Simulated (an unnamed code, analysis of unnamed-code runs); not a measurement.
# Calculated records

**Core levels around Cd_Zn in Li2ZnCl4 (Fd-3m)**

The cell holds 56 atoms: 16 Li, 7 Zn, 1 Cd and 32 Cl. Its edges and angles: a = 10.232 Å, b = 10.232 Å, c = 10.232 Å, α = 90.0°, β = 90.0°, γ = 90.0°. It derives from Li2ZnCl4 (space group Fd-3m). Nearest the centre at fractional (0.250, 0.250, 0.250): Cd21 at 0.00 Å, Cl25 at 2.55 Å, Cl49 at 2.55 Å, Cl53 at 2.55 Å, Cl33 at 2.55 Å, Cl29 at 4.24 Å, Cl45 at 4.24 Å, Cl42 at 4.24 Å.

* method: plane-wave PAW DFT, PBEsol; single point of a charged defect supercell with a full core hole on one atom; PAW set soft_1 (and 1 further level or step)
* program: the unnamed code and analysis of the unnamed code runs 0.2.0
* settings of one run: cutoff 420 eV, 1×1×1 k-mesh, smearing width 0.01 eV, host energy dense -1134.41 eV/atom, host miss at planned k 0.00644453 eV/atom, planned k 1x1x1 Gamma-centred, hole atom 33, distance 5.558 Å, PAW set soft 1, cell from the host's, relaxed in a run of its own
* cost: 7 runs, 2 min in all on 4 threads of Arm Neoverse V1, shared host (the runs of this entry)
* notes: The run is spin-polarised, with a total moment of 1.00 μB a cell (absolute 1.12). One k-point samples the zone, so gaps and level spacings can miss the band edges. Limits: sampling at the zone centre alone can move energies of charged and open-shell states by tenths of an eV or more in cells of this size; PBEsol makes the gap too small and tends to spread out bound carriers; spin–orbit coupling, which can matter with heavy atoms, is left out.
* shift of Cl 2p on Cl25, 2.6 Å from the centre: -0.54 eV
* shift of Zn 2p on Zn17, 4.4 Å from the centre: +0.15 eV
* shift of Cl 2p on Cl34, 5.6 Å from the centre: -0.12 eV
* shift of Cl 2p on Cl29, 4.2 Å from the centre: +0.00 eV

The largest shift is -0.54 eV, on Cl25: a lower binding energy, as for an atom that has gained charge or whose hole is screened by the defect's electrons. Total-energy differences hold the final-state screening. The far atom is only some ångströms off, so it stands for the bulk roughly; holes see their images.

[Hosts, paths, dates, database ids (printed as entryN), source tags and the programs' standing remarks are cut or masked in the printed files.]
